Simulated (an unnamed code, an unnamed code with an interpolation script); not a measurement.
## Settings in Wannier-interpolated G0W0: In2S3 (R-3c)

Wanted: errors and cost of interpolated bands of In2S3 (R-3c) under coarser or faulty settings.

Calculated with the unnamed code; maximally localised Wannier functions, LDA, plane waves, PAW.

This is a report of a sequence of runs, with most program output left out.

### Step 1. The structure

The structure is trigonal, space group R-3c (No. 167). Conventional cell: a = 6.561 Å, b = 6.561 Å, c = 17.570 Å, α = 90.00°, β = 90.00°, γ = 120.00°. In has 6 S at 2.51 to 2.75 Å nearest. Nearest to S lie 4 In at 2.51 to 2.75 Å. Farther neighbours and most contacts between anions are not listed.

The cell and positions come from the Crystallography Open Database and are kept as given unless a step says otherwise. The default PAW set here is soft_2. Its files were made with PBE.

### Step 2. Wannier model on 8×8×8

Localised functions give a small Hamiltonian that interpolates between mesh points at no cost.

Input file input.yaml:

```yaml
crystal:
  lattice:
    - [3.2805, 1.8939975581, 5.8566666667]
    - [-3.2805, 1.8939975581, 5.8566666667]
    - [0.0, -3.7879951162, 5.8566666667]
  atoms:
    - { symbol: In, position: [0.355, 0.355, 0.355] }
    - { symbol: In, position: [0.145, 0.145, 0.145] }
    - { symbol: In, position: [0.645, 0.645, 0.645] }
    - { symbol: In, position: [0.855, 0.855, 0.855] }
    - { symbol: S, position: [0.56, 0.94, 0.25] }
    - { symbol: S, position: [0.25, 0.56, 0.94] }
    - { symbol: S, position: [0.94, 0.25, 0.56] }
    - { symbol: S, position: [0.44, 0.06, 0.75] }
    - { symbol: S, position: [0.75, 0.44, 0.06] }
    - { symbol: S, position: [0.06, 0.75, 0.44] }
kpoints:
  mp_grid: { grid: [4, 4, 4] }
hamiltonian:
  xc: lda
scf:
  occupations: { method: fixed }
  n_extra_bands: 116
output:
  wannier:
    kmesh: [8, 8, 8]
    projections:
      - { species: In, l: s, shell: 5 }
      - { species: In, l: p, shell: 5 }
      - { species: S, l: p, shell: 3 }
    minimise: true
    write_hr: true
    seedname: w
    conv_tol: 1.0e-06
    max_iter: 20000
    stability_check: false
    disentanglement:
      window: [0.02, 16.65]
      frozen_window: [0.02, 10.16]
      conv_tol: 1.0e-08
```

The run is started by

```console
$ dft run input.yaml --threads 16 --pin off --max-ram 64512MiB --backend cuda --events-out ev --progress --plain --runs-dir out --devices 1 --max-vram 78GiB
```

Wall time 31 s (1 × NVIDIA GB200 (shared by 2 runs) with 16 threads of Arm Neoverse V2, shared host); peak memory 2.7 GiB; 90 s of CPU time.

Numbers from this step:

```
gauge-invariant spread     : 101.8 Å²
diagonal spread            : 0.1064 Å²
off-diagonal spread        : 12.10 Å²
total spread               : 114.1 Å²
least projectability       : 0.2291
localisation steps         : 2006
disentanglement steps      : 469
r.m.s. interpolation error : 2.96e-4 eV
r.m.s. error near the gap  : 3.20e-4 eV
```

Near the gap the model misses directly solved bands by 0.3 meV r.m.s. and by 2 meV at most in the window tested. This tests the starting bands, not the corrections carried with them.

### Step 3. Wannier model on 4×4×4

Changes to input.yaml since step 2:

```diff
@@ -25,3 +25,3 @@
   wannier:
-    kmesh: [8, 8, 8]
+    kmesh: [4, 4, 4]
     projections:
```

Elapsed: 17 s, on 1 × NVIDIA GB200 (shared by 2 runs) with 16 threads; peak memory 1.4 GiB; 90 s of CPU time.

Numbers from this step:

| Property | Result |
| --- | --- |
| gauge-invariant spread | 87.99 Å² |
| diagonal spread | 0.07909 Å² |
| off-diagonal spread | 13.28 Å² |
| total spread | 101.4 Å² |
| least projectability | 0.2401 |
| localisation steps | 1110 |
| disentanglement steps | 137 |
| r.m.s. interpolation error | 0.004146 eV |
| r.m.s. error near the gap | 0.004165 eV |

Near the gap the model misses directly solved bands by 4.2 meV r.m.s. and by 21 meV at most in the window tested. This tests the starting bands, not the corrections carried with them.

Frozen up to 3.30 eV; above it the model need not follow the bands. Electronic bands along the path, in eV, zero at the valence-band top; v1 is the highest filled band, c1 the lowest empty one:

```tsv
point	v4	v3	v2	v1	c1	c2	c3	c4
Γ	-0.36	-0.36	-0.25	-0.25	0.30	2.14	3.02	4.85
halfway	-0.42	-0.42	-0.23	-0.23	1.51	2.16	2.84	4.38
T	-0.34	-0.34	-0.34	-0.34	1.91	1.91	3.38	3.38
halfway	-0.84	-0.84	-0.46	-0.46	2.22	2.22	3.56	3.56
H2	-0.61	-0.61	-0.38	-0.38	2.31	2.31	2.98	2.98
jump to H0	-0.61	-0.61	-0.38	-0.38	2.31	2.31	2.98	2.98
halfway	-0.58	-0.58	-0.26	-0.26	2.13	2.13	2.87	2.87
L	-0.98	-0.98	-0.17	-0.17	2.14	2.14	3.02	3.02
halfway	-0.58	-0.58	-0.21	-0.03	1.86	2.11	3.19	4.14
Γ	-0.36	-0.36	-0.25	-0.25	0.30	2.14	3.02	4.85
halfway	-0.64	-0.23	-0.21	-0.01	2.05	2.16	3.26	3.60
S0	-0.63	-0.53	-0.49	-0.20	2.17	2.40	2.63	3.01
jump to S2	-0.63	-0.53	-0.49	-0.20	2.17	2.40	2.63	3.01
halfway	-0.84	-0.64	-0.28	-0.19	2.45	2.57	2.93	2.94
F	-0.94	-0.66	-0.22	-0.19	2.48	2.77	2.80	3.30
halfway	-0.62	-0.56	-0.33	-0.20	1.91	2.39	3.30	4.08
Γ	-0.36	-0.36	-0.25	-0.25	0.30	2.14	3.02	4.85
```

The same for Kohn-Sham, solved directly:

```tsv
point	v4	v3	v2	v1	c1	c2	c3	c4
Γ	-0.36	-0.36	-0.25	-0.25	0.30	2.14	3.02	4.78
T	-0.34	-0.34	-0.34	-0.34	1.91	1.91	3.38	3.38
H2	-0.61	-0.61	-0.38	-0.38	2.31	2.31	2.97	2.97
H0	-0.61	-0.61	-0.38	-0.38	2.31	2.31	2.97	2.97
L	-0.98	-0.98	-0.17	-0.17	2.14	2.14	3.02	3.02
Γ	-0.36	-0.36	-0.25	-0.25	0.30	2.14	3.02	4.78
S0	-0.63	-0.53	-0.49	-0.21	2.17	2.40	2.63	3.01
S2	-0.63	-0.53	-0.49	-0.21	2.17	2.40	2.63	3.01
F	-0.94	-0.66	-0.22	-0.19	2.48	2.77	2.80	3.30
Γ	-0.36	-0.36	-0.25	-0.25	0.30	2.14	3.02	4.78
```

### Step 4. A faulty Wannier input

Changes to input.yaml since step 3:

```diff
@@ -34,3 +34,3 @@
     conv_tol: 1.0e-06
-    max_iter: 20000
+    max_iter: 3
     stability_check: false
```

Elapsed: 0.1 s, on 16 threads; peak memory 0.053 GiB.

The program refused the input before any cycle.

The program's message: “Error: invalid value for `output.wannier.max_iter`: must be ≥ 5; got 3”

The fault put into this input: too few iterations.

### Step 5. G0W0: 4×4×4 mesh, 1402 empty bands, screening to 200 eV

Now the one-shot GW correction: screening in the RPA, then the self-energy of the levels asked for.

This step: G0W0 on LDA, plane waves, PAW.

input.yaml, the sections that differ from step 4:

```yaml
scf:
  occupations: { method: fixed }
gw:
  n_empty_bands: 1402
  ecut_chi: 200.0
  qp_bands: [v18, c4]
  screening: { model: contour_deformation }
# crystal, kpoints, hamiltonian: as in step 4
# output: removed
```

Run time: 3.1 min. Hardware: 1 × NVIDIA GB200 (shared by 2 runs) with 16 threads; peak memory 4.9 GiB.

The G0W0 gap on the mesh is 1.094 eV.

### Step 6. G0W0: 2×2×2 mesh, 1402 empty bands, screening to 200 eV

Changes to input.yaml since step 5:

```diff
@@ -17,3 +17,3 @@
 kpoints:
-  mp_grid: { grid: [4, 4, 4] }
+  mp_grid: { grid: [2, 2, 2] }
 hamiltonian:
```

It took 11 s on 1 × NVIDIA GB200 (shared by 2 runs) with 16 threads; peak memory 2.8 GiB; 30 s of CPU time.

The G0W0 gap on the mesh is 1.103 eV.

### Step 7. G0W0: 4×4×4 mesh, 651 empty bands, screening to 120 eV

Changes to input.yaml since step 6:

```diff
@@ -17,3 +17,3 @@
 kpoints:
-  mp_grid: { grid: [2, 2, 2] }
+  mp_grid: { grid: [4, 4, 4] }
 hamiltonian:
@@ -23,4 +23,4 @@
 gw:
-  n_empty_bands: 1402
-  ecut_chi: 200.0
+  n_empty_bands: 651
+  ecut_chi: 120
   qp_bands: [v18, c4]
```

Wall time 53 s (1 × NVIDIA GB200 (shared by 2 runs) with 16 threads); peak memory 2.7 GiB.

The G0W0 gap on the mesh is 1.112 eV.

### Step 8. G0W0: 4×4×4 mesh, 1402 empty bands, screening to 200 eV, plasmon pole

Changes to input.yaml since step 7:

```diff
@@ -23,5 +23,5 @@
 gw:
-  n_empty_bands: 651
-  ecut_chi: 120
+  n_empty_bands: 1402
+  ecut_chi: 200.0
   qp_bands: [v18, c4]
-  screening: { model: contour_deformation }
+  screening: { model: godby_needs }
```

The job ended after 5.9 min (1 × NVIDIA GB200 (shared by 2 runs) with 16 threads; peak memory 23 GiB; 38 min of CPU time).

The G0W0 gap on the mesh is 1.261 eV.

### Step 9. Interpolated results

Times are wall times on 1 × NVIDIA GB200 (shared by 2 runs) with 16 threads of Arm Neoverse V2, shared host, good to a factor of about two.

```tsv
GW mesh	empty bands	cutoff (eV)	frequency	gap on mesh (eV)	gap over zone (eV)	direct gap (eV)	valence width (eV)	GW time
4×4×4	1402	200	contour deformation	1.094	1.064	1.307	6.659	3.1 min
2×2×2	1402	200	contour deformation	1.103	0.946	1.199	6.666	11 s
4×4×4	651	120	contour deformation	1.112	1.083	1.328	6.702	53 s
4×4×4	1402	200	plasmon pole	1.261	1.232	1.471	6.686	5.9 min
```

### Step 10. Summary of results

- 4×4×4 mesh, 1402 empty bands, screening to 200 eV: 1.06 eV
- 2×2×2 mesh, 1402 empty bands, screening to 200 eV: 0.95 eV
- 4×4×4 mesh, 651 empty bands, screening to 120 eV: 1.08 eV
- 4×4×4 mesh, 1402 empty bands, screening to 200 eV, plasmon pole: 1.23 eV

**Reading.** The largest change, +0.17 eV in the gap over the zone, comes with 4×4×4 mesh, 1402 empty bands, screening to 200 eV, plasmon pole. The first run is a reference, not a converged one, and where a row moves several settings no single cause can be named. Rows on another GW mesh add that mesh's corrections to the bands of the one model. Coarser Wannier mesh (4×4×4): the miss near the gap goes from under 1 (the model on 8×8×8) to 4 meV and the total spread from 114 to 101 Å². With 2×2×2 mesh, 1402 empty bands, screening to 200 eV the gap over the zone moves by −0.12 eV and that on the mesh by +0.01 eV. With 4×4×4 mesh, 651 empty bands, screening to 120 eV the gap over the zone moves by +0.02 eV and that on the mesh by +0.02 eV. With 4×4×4 mesh, 1402 empty bands, screening to 200 eV, plasmon pole the gap over the zone moves by +0.17 eV and that on the mesh by +0.17 eV. Gaps over the zone and on the mesh differ where an edge lies off the mesh, or where a GW run starts from another density: the starting gap over the zone is 0.300 eV, on the GW meshes it is 0.329 eV and 0.453 eV. The many-body steps are scalar-relativistic: spin-orbit coupling is not in them.

[Paths, hosts, dates, memory and timing lines, banners, echoed tables and standing remarks are left out of the program output.]

[Logs are printed without paths, hosts, clocks, repeated set-up lines and the standing remarks that a program may print on its own settings, such as how far it seeks lower states.]

[Runs of the session that timed out or met a known fault of the program may be left out.]

[Hosts, paths, dates, database ids (printed as entryN), source tags and the programs' standing remarks are cut or masked in the printed files.]
